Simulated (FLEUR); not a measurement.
Records of electronic-structure calculations.

```xyz
2
Lattice="3.734 0.000 0.000 0.000 3.734 0.000 0.000 0.000 3.734" Properties=species:S:1:pos:R:3 pbc="T T T" subject="Collinear magnetic orders of TbCd with FLEUR" method="PBE with U = 6.7 eV, J = 0.7 eV on Tb f; all-electron FLAPW, Dirac cores, scalar-relativistic bands (and 1 further level or step)" program="FLEUR MaX-R8.1" settings_of_one_run="kmax 3.6 1/bohr, gmax 10.8 1/bohr, muffin tin radii Tb: 2.8, Cd: 2.8 bohr, lmax Tb: [10, 8], Cd: [10, 8], hist occupations, smearing width 0.03 eV, mixer Anderson, mixing 0.05, max iterations 130, stop 0.0001 me/bohr³, collinear spin, 6×6×6 k-mesh, double counting FLL, mesh matched on, seeded occupations whole cubic f orbitals, Hund's first rule, starting moments 6 0 μB" cost="5 runs, 7.2 min in all on 2 MPI ranks of Arm Neoverse V2, shared host (the runs of this entry)" notes="The run is spin-polarised, with a total moment of 6.66 μB a cell. Known weakness: open f shell state may not be lowest. The f shell was seeded by Hund’s rules, so the run need not end in the lowest state; crystal-field states that mix several m can carry less. Only 3 starts were tried; other patterns of signs, canted and longer-period orders were not." lowest_state_found="ferromagnetic (initial ferro +)" largest_site_spin_moment="6.33 μB" next_finished_state="antiferromagnetic, 69.2 meV a seeded atom higher" orbital_moment_on_the_atom_of_largest_spin_along_its_spin_spin_orbit_run="2.96 μB" spin_plus_orbital_moment="Tb 9.21 μB"
Tb    0.000    0.000    0.000
Cd    1.867    1.867    1.867
```

[Logs and program files are shortened in this print: banners, set-up blocks, solver, clock and traceback lines can be left out without a mark of their own.]

[Logs are printed without paths, hosts, clocks, repeated set-up lines and the standing remarks that a program may print on its own settings, such as how far it seeks lower states.]

[Hosts, paths, dates, database ids (printed as entryN), source tags and the programs' standing remarks are cut or masked in the printed files.]

[Where a cell is said to come from a database of computed structures, the database is the Materials Project.]
